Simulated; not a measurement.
## Cu3Au (Pm-3m): phonon-mediated transition temperature

Wanted: λ, ω_log and Tc of Cu3Au (Pm-3m). The cell shown first is a relaxed one, from steps not shown here.

Method: DFT PBE, scalar-relativistic, plane waves, PAW; PAW set soft_1.

### Step 1. The cell after earlier relaxation steps

It takes space group Pm-3m (No. 221, cubic). The conventional cell has a = 3.783 Å, b = 3.783 Å, c = 3.783 Å, α = 90.00°, β = 90.00°, γ = 90.00°. Nearest to Cu lie 8 Cu at 2.67 Å and 4 Au at 2.67 Å. Nearest to Au lie 12 Cu at 2.67 Å. Farther neighbours are not listed.

Structure file:

```cif
data_structure
_symmetry_space_group_name_H-M 'P 1'
_symmetry_Int_Tables_number 1
_cell_length_a 3.7827
_cell_length_b 3.7827
_cell_length_c 3.7827
_cell_angle_alpha 90.000
_cell_angle_beta 90.000
_cell_angle_gamma 90.000
_cell_volume 54.13
loop_
_atom_site_label
_atom_site_type_symbol
_atom_site_fract_x
_atom_site_fract_y
_atom_site_fract_z
_atom_site_occupancy
Cu1 Cu 0.00000 0.50000 0.50000 1
Cu2 Cu 0.50000 0.00000 0.50000 1
Cu3 Cu 0.50000 0.50000 0.00000 1
Au4 Au 0.00000 0.00000 0.00000 1
```

### Step 2. Electron–phonon run: q 3×3×3, k 9×9×9, scattering 12×12×12

The run that gives the couplings also evaluates McMillan's and Allen and Dynes's formulas and, where asked, the Eliashberg equations, over a range of μ*.

File input.yaml:

```yaml
crystal:
  lattice:
    - [3.7827406814, 0.0, 0.0]
    - [0.0, 3.7827406814, 0.0]
    - [0.0, 0.0, 3.7827406814]
  atoms:
    - { symbol: Cu, position: [0.0, 0.5, 0.5] }
    - { symbol: Cu, position: [0.5, 0.0, 0.5] }
    - { symbol: Cu, position: [0.5, 0.5, 0.0] }
    - { symbol: Au, position: [0.0, 0.0, 0.0] }
kpoints:
  mp_grid: { grid: [9, 9, 9] }
hamiltonian:
  xc: pbe
  pseudopotentials: { kind: paw, paw: { folder: soft_1 } }
scf:
  occupations: { method: methfessel_paxton, width: 0.2 }
output:
  eigenvalues: true
phonons:
  method: dfpt
  qmesh: [3, 3, 3]
  temperatures: { t_max: 1000, t_step: 50 }
  qpath:
    path:
      - [[0.0, 0.0, 0.0], [0.0, 0.5, 0.0], [0.5, 0.5, 0.0], [0.0, 0.0, 0.0], [0.5, 0.5, 0.5], [0.0, 0.5, 0.0]]
      - [[0.5, 0.5, 0.5], [0.5, 0.5, 0.0]]
    npoints: 6
  electrical_resistivity:
    mesh: [12, 12, 12]
    temperatures: [20.0, 50.0, 80.0, 100.0, 150.0, 200.0, 273.0, 300.0, 400.0, 500.0, 600.0, 800.0]
  superconductivity: { mesh: [12, 12, 12] }
```

Started as:

```bash
> dft run input.yaml --threads 16 --pin off --max-ram 92160MiB --backend cuda --events-out ev --progress --plain --runs-dir out --max-vram 78GiB
```

Numbers of over 12 decimals in the logs are rounded to 6 here.

What it wrote:

```text
Engine: dft, aarch64-unknown-linux-gnu
Pseudopotentials: kind: paw
Pseudopotential: Cu, paw, valence charge 19, recommended cutoff 420 eV (normal), soft_1/Cu.paw
Pseudopotential: Au, paw, valence charge 19, recommended cutoff 420 eV (normal), soft_1/Au.paw
Functional definition: PBE
  parameter kappa = 0.804
  parameter beta = 0.066725
  exchange = pbe_x(kappa = kappa, mu = beta*pi^2/3)
  correlation = pbe_c(beta = beta)
concurrent solve slots: 12 of 16 are kept, ahead of what memory takes: no pass of the eigensolver takes more rounds on 12
[...]
Crystal: 4 atoms, lattice volume = 54.128 Å³
Basis set: ecut = 420 eV, 1021 PW (Γ), exchange–correlation on 54×54×54 points (8 copies of the dense FFT grid, shifted against one another)
Bands: 46, of which v1, the nominal top of the filled ones, is band 38 counted from 1 (37 counted from 0)
Symmetry: 48 space group operations
k-points: 35 of 729
Non-local potential: Cu, projectors of the file, l = 0: 3, l = 1: 2, l = 2: 3, l = 3: 1
Non-local potential: Au, projectors of the file, l = 0: 3, l = 1: 2, l = 2: 2, l = 3: 1
PAW form: soft (Blöchl's): semilocal exchange-correlation on the pseudo side does not see the compensation charge
PAW one-centre angular grid: Cu, 590 points (default); XC on 64 Gauss nodes
PAW one-centre angular grid: Au, 590 points (default); XC on 64 Gauss nodes
Initial density: superposition of atomic densities (chi_scale 0.1, normalization cell, long waves kept (reshape's long-wave potential 0.00 eV rms))
Initial wavefunctions: pseudopotential atomic-orbital guess
[...]
Functional: x = pbe(κ = 0.804, μ = 0.219515), c = pbe(β = 0.066725)
SCF iter   1: F=—  HF=-33032.536124 eV  |F-HF|=—  |Δ(HF+E_count)|=         —  Δρ=1.87e-1  dr2=3.24e1  ethr=3.10e-3  ⟨swp⟩=4.9  Hψ=4962  notcnv=0  defer=1
preconditioner: auto → Kerker (q_TF=auto, 2.887 Å⁻¹)  [metal: Δε(μ)=0.025 eV  Ē_g=10.122 eV  σ=0.200 eV  W_gap=0.11  n_scr=26 (ndim 8)  ℏωp=33.5 eV  f_vac=0.000  D(μ)=1.37/eV (n_scr^D=6)]
SCF iter   2: F=—  HF=-33028.877783 eV  |F-HF|=—  |Δ(HF+E_count)|=    3.66e0  S|Δr|=    0.00e0  Δρ=1.01e-1  dr2=1.04e1  ethr=3.10e-3  ⟨swp⟩=2.1  Hψ=2970  notcnv=0  defer=81
[...]
SCF iter  13: F=-33026.936976 eV  HF=-33026.936976 eV  |F-HF|=0.00e0  |Δ(HF+E_count)|=  1.46e-11  S|Δr|=    0.00e0  Δρ=6.73e-8  dr2=1.27e-12  ethr=1.00e-12  ⟨swp⟩=11.0  Hψ=7729  notcnv=0
SCF 1 converged in 13 iterations: F = -33026.936976 eV  dr2 = 1.27e-12
  greatest PAW one-centre occupation: 1.000 electrons in one spin orbital (limit 2), on the Au atom at site 3 (counted from 0), in its partial waves of l = 0
concurrent solve slots: 12 of 16 are kept, ahead of what memory takes: no pass of the eigensolver takes more rounds on 12
[...]
iter 1 solved again at ethr=1.33e-8 eV; its pass at ethr=3.10e-3 eV (dr2=1.01e-5 eV) is discarded
SCF iter   1: F=—  HF=-33026.936976 eV  |F-HF|=—  |Δ(HF+E_count)|=         —  Δρ=5.08e-7  dr2=6.35e-11  ethr=1.33e-8  ⟨swp⟩=3.1  Hψ=9224  notcnv=0
eigensolver tolerance schedule: the retry pair's looser diagonalisation over-reported the residual by 159015.14 of it (diagonalisation noise at 2.13 of the residual, at the tolerance the schedule requests for it); recorded, not acted on — ethr = c·dr2/N_el stays at c = 1.0e-1
preconditioner: auto → Resta (q_TF=auto, 2.887 Å⁻¹)  ε∞=11.6  [insulator: Δε(μ)=0.212 eV  Ē_g=10.288 eV  σ=0.200 eV  W_gap=0.75  n_scr=26 (ndim 8)  ℏωp=33.5 eV  f_vac=0.000  D(μ)=0.75/eV (n_scr^D=0)  ε∞_Penn≈11.6]
SCF iter   2: F=—  HF=-33026.936976 eV  |F-HF|=—  |Δ(HF+E_count)|=   7.52e-9  S|Δr|=    0.00e0  Δρ=3.96e-7  dr2=4.01e-11  ethr=1.00e-12  ⟨swp⟩=2.9  Hψ=3205  notcnv=0
[...]
SCF iter   4: F=-33026.936976 eV  HF=-33026.936976 eV  |F-HF|=7.28e-12  |Δ(HF+E_count)|=    0.00e0  S|Δr|=    0.00e0  Δρ=1.29e-7  dr2=4.46e-12  ethr=1.00e-12  ⟨swp⟩=3.2  Hψ=3759  notcnv=0
SCF 2 converged in 4 iterations: F = -33026.936976 eV  dr2 = 4.46e-12
phonons: the bands overlap, so this run is a metal and interpolates without the dipole-dipole term. If the crystal is really an insulator or semiconductor, its LO-TO splitting is missing
[...]
concurrent solve slots: 12 of 16 are kept, ahead of what memory takes: no pass of the eigensolver takes more rounds on 12
[...]
SCF 3 converged in 13 iterations: F = -33026.936976 eV  dr2 = 1.29e-12
[...]
SCF converged after 13 iterations
[...]
Hall coefficient in a weak field at 100 K (a third of the trace): 6.634e-11 m³/C (as a tensor it moves by 32.2 % between the two finest meshes); by each state's relaxation time: 6.852e-11 m³/C; by a constant relaxation time: (none: it, or that of a finer mesh, parts from a neighbouring mesh's by over half of the finer one's)
  mean free path at 150 K (of a tensor a third of its trace): 69.0 nm by what each carries, 58.9 by the Fermi surface alone
  Hall coefficient in a weak field at 150 K (a third of the trace): 5.976e-11 m³/C (as a tensor it moves by 37.5 % between the two finest meshes); by each state's relaxation time: 6.180e-11 m³/C; by a constant relaxation time: (none: it, or that of a finer mesh, parts from a neighbouring mesh's by over half of the finer one's)
  mean free path at 200 K (of a tensor a third of its trace): 48.5 nm by what each carries, 41.7 by the Fermi surface alone
  Hall coefficient in a weak field at 200 K (a third of the trace): 5.719e-11 m³/C (as a tensor it moves by 40.3 % between the two finest meshes); by each state's relaxation time: 5.913e-11 m³/C; by a constant relaxation time: (none: it, or that of a finer mesh, parts from a neighbouring mesh's by over half of the finer one's)
  mean free path at 273 K (of a tensor a third of its trace): 34.0 nm by what each carries, 29.4 by the Fermi surface alone
  Hall coefficient in a weak field at 273 K (a third of the trace): 5.541e-11 m³/C (as a tensor it moves by 43.1 % between the two finest meshes); by each state's relaxation time: 5.728e-11 m³/C; by a constant relaxation time: (none: it, or that of a finer mesh, parts from a neighbouring mesh's by over half of the finer one's)
  mean free path at 300 K (of a tensor a third of its trace): 30.6 nm by what each carries, 26.5 by the Fermi surface alone
  Hall coefficient in a weak field at 300 K (a third of the trace): 5.496e-11 m³/C (as a tensor it moves by 43.9 % between the two finest meshes); by each state's relaxation time: 5.681e-11 m³/C; by a constant relaxation time: (none: it, or that of a finer mesh, parts from a neighbouring mesh's by over half of the finer one's)
  mean free path at 400 K (of a tensor a third of its trace): 22.3 nm by what each carries, 19.5 by the Fermi surface alone
  Hall coefficient in a weak field at 400 K (a third of the trace): 5.347e-11 m³/C (as a tensor it moves by 46.1 % between the two finest meshes); by each state's relaxation time: 5.528e-11 m³/C; by a constant relaxation time: (none: it, or that of a finer mesh, parts from a neighbouring mesh's by over half of the finer one's)
  mean free path at 500 K (of a tensor a third of its trace): 17.6 nm by what each carries, 15.4 by the Fermi surface alone
  Hall coefficient in a weak field at 500 K (a third of the trace): 5.186e-11 m³/C (as a tensor it moves by 47.5 % between the two finest meshes); by each state's relaxation time: 5.365e-11 m³/C; by a constant relaxation time: (none: it, or that of a finer mesh, parts from a neighbouring mesh's by over half of the finer one's)
  mean free path at 600 K (of a tensor a third of its trace): 14.5 nm by what each carries, 12.8 by the Fermi surface alone
  Hall coefficient in a weak field at 600 K (a third of the trace): 4.989e-11 m³/C (as a tensor it moves by 48.5 % between the two finest meshes); by each state's relaxation time: 5.170e-11 m³/C; by a constant relaxation time: (none: it, or that of a finer mesh, parts from a neighbouring mesh's by over half of the finer one's)
  mean free path at 800 K (of a tensor a third of its trace): 10.9 nm by what each carries, 9.66 by the Fermi surface alone
  Hall coefficient in a weak field at 800 K (a third of the trace): 4.497e-11 m³/C (as a tensor it moves by 49.9 % between the two finest meshes); by each state's relaxation time: 4.690e-11 m³/C; by a constant relaxation time: (none: it, or that of a finer mesh, parts from a neighbouring mesh's by over half of the finer one's)
  the resistivity times a path that all electrons share, by the Fermi surface of the deck's mesh alone (a third of the trace): 1.394e-15 Ω·m²
  not converged in the mesh (λ; λ_tr; the resistivity at 20 K by 80.30 %; the resistivity at 50 K by 93.44 %; the resistivity at 80 K by 96.02 %; the resistivity at 100 K by 96.81 %; the resistivity at 150 K by 96.72 %; the resistivity at 200 K by 95.19 %; the resistivity at 273 K by 92.03 %; the resistivity at 300 K by 90.77 %; the resistivity at 400 K by 86.30 %; the resistivity at 500 K by 82.56 %; the resistivity [...]
  vibrations of 27 cells: unjudged by the run; compare a larger repeat
  the changes of the potential over all sites missed a rigid shift's by 0.00 % (the site terms' by 0.00 %)
  at the force constants' own smearing the fine mesh and the k-points of their solves give squared frequencies that differ by 2.2 % of the larger at the most, at (0.3333, 0.3333, 0.3333)
--- Superconductivity: potentials and phonons of a 3×3×3 supercell ---
           mesh         λ    ħω_log (meV)  μ* declared at (meV)
       12×12×12    0.1422          13.302               15.585
          6×6×6    0.1832          13.840               15.815
          3×3×3    0.3332          14.882               16.664
  λ by the species' shares of the modes' patterns: Cu 0.0980, Au 0.0442
  with the Fermi level up to 27.0 meV (the hardest mode) off, states and modes as they are: density of states 0.5060 to 0.5737 /eV of one spin and cell, λ 0.1356 to 0.1512
  transition temperature on the deck's mesh (K), isotropic and anisotropic, restricted to the Fermi surface (FSR) and over the full bandwidth (FBW), and the last with the density of states resolved in a narrower window:
        μ*   McMillan   Allen–Dynes      iso. FSR      iso. FBW    aniso. FSR    aniso. FBW  narrow window
      0.08      0.000         0.000    none_found    none_found    none_found    none_found     none_found
      0.10      0.000         0.000    none_found    none_found    none_found    none_found     none_found
      0.12      0.000         0.000    none_found    none_found    none_found    none_found     none_found
      0.13      0.000         0.000    none_found    none_found    none_found    none_found     none_found
      0.14          -             -    none_found    none_found    none_found    none_found     none_found
      0.16          -             -    none_found    none_found    none_found    none_found     none_found
      0.20          -             -    none_found    none_found    none_found    none_found     none_found
  none_found: no transition down to 0.1 K
  isotope coefficients −∂ln Tc/∂ln M under μ* = 0.13, the force constants as they are, of the isotropic transitions restricted to the Fermi surface and over the full bandwidth: Cu - and -, Au - and -
  not converged in the mesh (λ): between neighbouring meshes, the two finest first, λ moves by 28.87 % and 81.84 % and the anisotropic transition temperature over the full bandwidth at μ* = 0.13 by nothing (neither mesh has one) and (not known); converged means that the two finest part by at most 2.00 % and 5.00 %
  vibrations of 27 cells: unjudged by the run; compare a larger repeat
  the changes of the potential over all sites missed a rigid shift's by 0.00 % (the site terms' by 0.00 %)
  at the force constants' own smearing the fine mesh and the k-points of their solves give squared frequencies that differ by 2.2 % of the larger at the most, at (0.3333, 0.3333, 0.3333)
```

It took 35 s on 1 × NVIDIA GB200 with 16 threads of Arm Neoverse V2, shared host; peak memory 4.8 GiB.

Numbers from this step:

```yaml
volume_per_atom: 13.53 Å³/atom
metallic_on_mesh: yes
gap_on_the_k_mesh: 0 eV
zero_point_energy: 0.1005 eV/cell
share_of_imaginary_modes_in_the_plain_interpolation_between_solved_wavevectors: 0
highest_frequency_solved_or_plainly_interpolated: 216.9 cm⁻¹
debye_temperature_second_moment: 266 K
resistivity_at_300_k: 5.259 μΩ cm
coupling_constant_lambda: 0.1422
density_of_states_at_the_fermi_level: 0.5326 states/eV a spin and cell
log_mean_phonon_energy_omega_log: 13.3 meV
transport_coupling_constant_lambda_tr: 0.1507, 0.1507, 0.1507 (xx, yy, zz)
drude_plasma_energy: 5.712, 5.712, 5.712 eV (xx, yy, zz)
resistivity_times_mean_free_path: 13.94, 13.94, 13.94 × 10⁻¹⁶ Ω m² (xx, yy, zz)
second_moment_phonon_energy_omega: 15.59 meV
```

An empty cell: under 1 mK by a formula, or no transition down to the floor of the Eliashberg search. Transition temperatures:

```
  μ*  McMillan Tc (K)  Allen–Dynes Tc (K)
0.08                -                   -
 0.1                -                   -
0.12                -                   -
0.13                -                   -
0.14                -                   -
0.16                -                   -
 0.2                -                   -
```

### Step 3. Coupling and resistivity: q 4×4×4, k 8×8×8, scattering 16×16×16

The next rung changes the q mesh, which sets the reach of the force constants and couplings; the k mesh of the density and its response; the scattering mesh, which samples the Fermi surface.

input.yaml, the sections that differ from step 2:

```yaml
kpoints:
  mp_grid: { grid: [8, 8, 8] }
phonons:
  method: dfpt
  qmesh: [4, 4, 4]
  temperatures: { t_max: 1000, t_step: 50 }
  qpath:
    path:
      - [[0.0, 0.0, 0.0], [0.0, 0.5, 0.0], [0.5, 0.5, 0.0], [0.0, 0.0, 0.0], [0.5, 0.5, 0.5], [0.0, 0.5, 0.0]]
      - [[0.5, 0.5, 0.5], [0.5, 0.5, 0.0]]
    npoints: 6
  electrical_resistivity:
    mesh: [16, 16, 16]
    temperatures: [20.0, 50.0, 80.0, 100.0, 150.0, 200.0, 273.0, 300.0, 400.0, 500.0, 600.0, 800.0]
  superconductivity: { mesh: [16, 16, 16] }
# crystal, hamiltonian, scf, output: as in step 2
```

What it wrote:

```text
[...]
Crystal: 4 atoms, lattice volume = 54.128 Å³
Basis set: ecut = 420 eV, 1021 PW (Γ), exchange–correlation on 54×54×54 points (8 copies of the dense FFT grid, shifted against one another)
Bands: 46, of which v1, the nominal top of the filled ones, is band 38 counted from 1 (37 counted from 0)
Symmetry: 48 space group operations
k-points: 35 of 512
[...]
SCF iter   1: F=—  HF=-33032.537121 eV  |F-HF|=—  |Δ(HF+E_count)|=         —  Δρ=1.86e-1  dr2=3.22e1  ethr=3.10e-3  ⟨swp⟩=5.4  Hψ=5062  notcnv=0
[...]
SCF iter   3: F=—  HF=-33027.052330 eV  |F-HF|=—  |Δ(HF+E_count)|=    1.82e0  S|Δr|=    0.00e0  Δρ=2.16e-2  dr2=5.10e-1  ethr=3.10e-3  ⟨swp⟩=2.9  Hψ=2875  notcnv=0  defer=79
[...]
SCF iter  13: F=-33026.918141 eV  HF=-33026.918141 eV  |F-HF|=0.00e0  |Δ(HF+E_count)|=    0.00e0  S|Δr|=    0.00e0  Δρ=4.48e-8  dr2=7.32e-13  ethr=1.00e-12  ⟨swp⟩=4.4  Hψ=5769  notcnv=0
SCF 1 converged in 13 iterations: F = -33026.918141 eV  dr2 = 7.32e-13
[...]
SCF iter   1: F=—  HF=-33026.918141 eV  |F-HF|=—  |Δ(HF+E_count)|=         —  Δρ=5.15e-7  dr2=6.66e-11  ethr=1.34e-8  ⟨swp⟩=3.0  Hψ=9301  notcnv=0
[...]
SCF iter   2: F=—  HF=-33026.918141 eV  |F-HF|=—  |Δ(HF+E_count)|=   7.20e-9  S|Δr|=    0.00e0  Δρ=3.65e-7  dr2=3.32e-11  ethr=1.00e-12  ⟨swp⟩=2.8  Hψ=3180  notcnv=0
SCF iter   3: F=-33026.918141 eV  HF=-33026.918141 eV  |F-HF|=0.00e0  |Δ(HF+E_count)|=  7.28e-12  S|Δr|=    0.00e0  Δρ=1.73e-7  dr2=7.54e-12  ethr=1.00e-12  ⟨swp⟩=2.7  Hψ=4123  notcnv=0
SCF 2 converged in 3 iterations: F = -33026.918141 eV  dr2 = 7.54e-12
[...]
SCF 3 converged in 13 iterations: F = -33026.918141 eV  dr2 = 7.49e-13
[...]
SCF converged after 13 iterations
[...]
vibrations of 64 cells: unjudged by the run; compare a larger repeat
[...]
--- Superconductivity: potentials and phonons of a 4×4×4 supercell ---
           mesh         λ    ħω_log (meV)  μ* declared at (meV)
       16×16×16    0.1448          13.280               15.581
          8×8×8    0.1799          13.618               15.739
          4×4×4    0.1664          13.773               15.643
  λ by the species' shares of the modes' patterns: Cu 0.0997, Au 0.0450
[...]
0.08      0.000         0.000    none_found    none_found    none_found    none_found     none_found
      0.10      0.000         0.000    none_found    none_found    none_found    none_found     none_found
      0.12      0.000         0.000    none_found    none_found    none_found    none_found     none_found
      0.13      0.000         0.000    none_found    none_found    none_found    none_found     none_found
      0.14          -             -    none_found    none_found    none_found    none_found     none_found
      0.16          -             -    none_found    none_found    none_found    none_found     none_found
      0.20          -             -    none_found    none_found    none_found    none_found     none_found
  none_found: no transition down to 0.1 K
[...]
vibrations of 64 cells: unjudged by the run; compare a larger repeat
[...]
```

It took 81 s on 1 × NVIDIA GB200 with 16 threads; peak memory 12 GiB; 8.9 min of CPU time.

Numbers from this step:

- zero point energy: 0.09938 eV/cell
- Debye temperature (second moment): 263 K
- resistivity at 300 K: 4.461 μΩ cm
- coupling constant λ: 0.1448
- density of states at the Fermi level: 0.5477 states/eV a spin and cell
- log mean phonon energy ħω_log: 13.28 meV
- transport coupling constant λ_tr: 0.1515, 0.1515, 0.1515 (xx, yy, zz)
- Drude plasma energy: 6.242, 6.242, 6.242 eV (xx, yy, zz)
- resistivity times mean free path: 12.25, 12.25, 12.25 × 10⁻¹⁶ Ω m² (xx, yy, zz)
- second-moment phonon energy ħω₂: 15.58 meV

An empty cell: under 1 mK by a formula, or no transition down to the floor of the Eliashberg search. Transition temperatures:

```
  μ*  McMillan Tc (K)  Allen–Dynes Tc (K)
0.08                -                   -
 0.1                -                   -
0.12                -                   -
0.13                -                   -
0.14                -                   -
0.16                -                   -
 0.2                -                   -
```

(Part 1 of 2 ends here.)

[Logs are printed without paths, hosts, clocks, repeated set-up lines and the standing remarks that a program may print on its own settings, such as how far it seeks lower states.]

[Hosts, paths, dates, database ids (printed as entryN), source tags and the programs' standing remarks are cut or masked in the printed files.]
